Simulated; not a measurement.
# CsYbCl3, mode at q = (-0.5, -0.5, -0.5) of 30.1i cm⁻¹, pattern of space group no. 140: energy from the parent against largest atomic shift, fitted and tested on a withheld row

System: CsYbCl3, mode at q = (-0.5, -0.5, -0.5) of 30.1i cm⁻¹, pattern of space group no. 140, 2 Cs, 2 Yb and 6 Cl in the cell. Cell as run: a = 7.602, b = 7.602, c = 7.602 Å, angles 90.0, 60.0, 60.0°, 10 atoms. From the study “CsYbCl3 (Pm-3m): a soft mode frozen in”.

Method: DFT PBEsol+U, scalar-relativistic, plane waves, PAW. Settings shared by all rows: cutoff 420 eV, 4×4×4 k-mesh. Of the 3 patterns followed to their end from this parent, this one reaches the lowest energy. Another end point lies within 1 meV/atom; how such a difference moves with mesh and cutoff was not tested. Each path keeps the symmetry of its pattern, so a lower phase may lie along a pattern not tried. Spin-orbit coupling is left out, which can matter for the heavy elements here.

The table, with one value held back:

| largest atomic shift (Å) | energy from the parent (meV/atom) |
| --- | --- |
| 0 | 0.000 |
| 0.04 | -0.037 |
| 0.08 | -0.145 |
| 0.14 | -0.411 |
| 0.22 | ? |
| 0.32 | -1.148 |
| 0.45 | 0.027 |
| 0.6 | 6.158 |

Q: Fit the rows given and predict the energy from the parent at largest atomic shift = 0.22 Å.

**Law.** Measured from the parent, where it is zero, the energy is expanded in even powers of the amplitude, as for a mode whose two signs are alike. In symbols, E = c2 u² + c4 u⁴ + c6 u⁶, with energy from the parent in meV/atom.

**Fit.** Least squares on 6 rows gives c2 = -23.2793, c4 = 120.048 and c6 = -21.8566.

```csv
largest atomic shift (Å),computed,fit,computed − fit
0.04,-0.037,-0.0369,-0.0001
0.08,-0.145,-0.1441,-0.0009
0.14,-0.411,-0.4103,-0.0007
0.32,-1.148,-1.1485,0.0005
0.45,0.027,0.0272,-0.0002
0.6,6.158,6.1579,0.0001
```

The quadratic term is negative, so the parent is unstable along this mode; the fit's minimum lies at u = 0.316 Å, 1.15 meV/atom down.

**Prediction.** At largest atomic shift = 0.22 Å the law predicts -0.8480 meV/atom. The computed value is -0.849 meV/atom, 0.0010 below the prediction. The row lies between fitted rows, so this is an interpolation. The miss is 2 times the rms residual of the fit, 0.0005.

Measured cost of this study's runs, whether or not they are used above (PBEsol+U, CsYbCl3, k-mesh 4×4×4, cutoff 420 eV), all on 8 threads of Intel Xeon Platinum 8559C (Emerald Rapids), shared host:

| run | atoms | q-mesh | runs | wall time |
| --- | --- | --- | --- | --- |
| SCF | 5 | – | 1 | 0.96 s |
| cell relaxation | 5 | – | 2 | 2.1 to 2.7 s each |
| DFPT phonons | 5 | – | 1 | 15 s |
| DFPT phonons | 5 | 2×2×2 | 1 | 40 s |
| SCF | 10 | – | 8 | 1.9 to 3.2 s each |

[Logs are printed without paths, hosts, clocks, repeated set-up lines and the standing remarks that a program may print on its own settings, such as how far it seeks lower states.]

[Hosts, paths, dates, database ids (printed as entryN), source tags and the programs' standing remarks are cut or masked in the printed files.]
